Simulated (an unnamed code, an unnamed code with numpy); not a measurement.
Records of electronic-structure calculations.

```cif
data_sio2
_symmetry_space_group_name_H-M 'P3_121'
_symmetry_Int_Tables_number 152
_cell_length_a 4.9497
_cell_length_b 4.9497
_cell_length_c 5.4422
_cell_angle_alpha 90.000
_cell_angle_beta 90.000
_cell_angle_gamma 120.000
_cell_volume 115.47
loop_
_atom_site_label
_atom_site_type_symbol
_atom_site_symmetry_multiplicity
_atom_site_Wyckoff_symbol
_atom_site_fract_x
_atom_site_fract_y
_atom_site_fract_z
_atom_site_occupancy
Si1 Si 3 a 0.52957 0.52957 0.00000 1
O1 O 6 c 0.26682 0.41256 0.78562 1
_calc_subject 'SiO2: band edges, effective masses and transport'
_calc_method 'DFT PBEsol, scalar-relativistic, plane waves, PAW; PAW set soft_1'
_calc_program 'unnamed code and the unnamed code with numpy post-processing'
_calc_settings_of_one_run 'cutoff 600 eV, 6×6×4 k-mesh, fixed occupations, PAW set soft 1'
_calc_cost '7 runs, 88 s in all on 4 threads of Arm Neoverse V2, shared host (the runs of this entry)'
_calc_notes 'Semilocal functionals usually give gaps that are too small, and light masses that are too light along with them.'
_calc_gap '5.722 eV, indirect'
_calc_valence_band_maximum 'K'
_calc_conduction_band_minimum 'Γ'
_calc_electron_masses_m '0.488, 0.501, 0.501'
_calc_hole_masses_m '1.49, 8.32, 8.33'
_calc_hole_valleys '2'
_calc_seebeck_coefficient_at_300_k_n_type_1e19_cm_minus3_x_y_z '-215, -215, -223 µV/K'
_calc_seebeck_coefficient_at_300_k_p_type_1e19_cm_minus3_x_y_z '622, 622, 614 µV/K'
```

[Launcher and loader lines and one remark on files are left out of these logs.]

[Logs are printed without paths, hosts, clocks, repeated set-up lines and the standing remarks that a program may print on its own settings, such as how far it seeks lower states.]

[Hosts, paths, dates, database ids (printed as entryN), source tags and the programs' standing remarks are cut or masked in the printed files.]
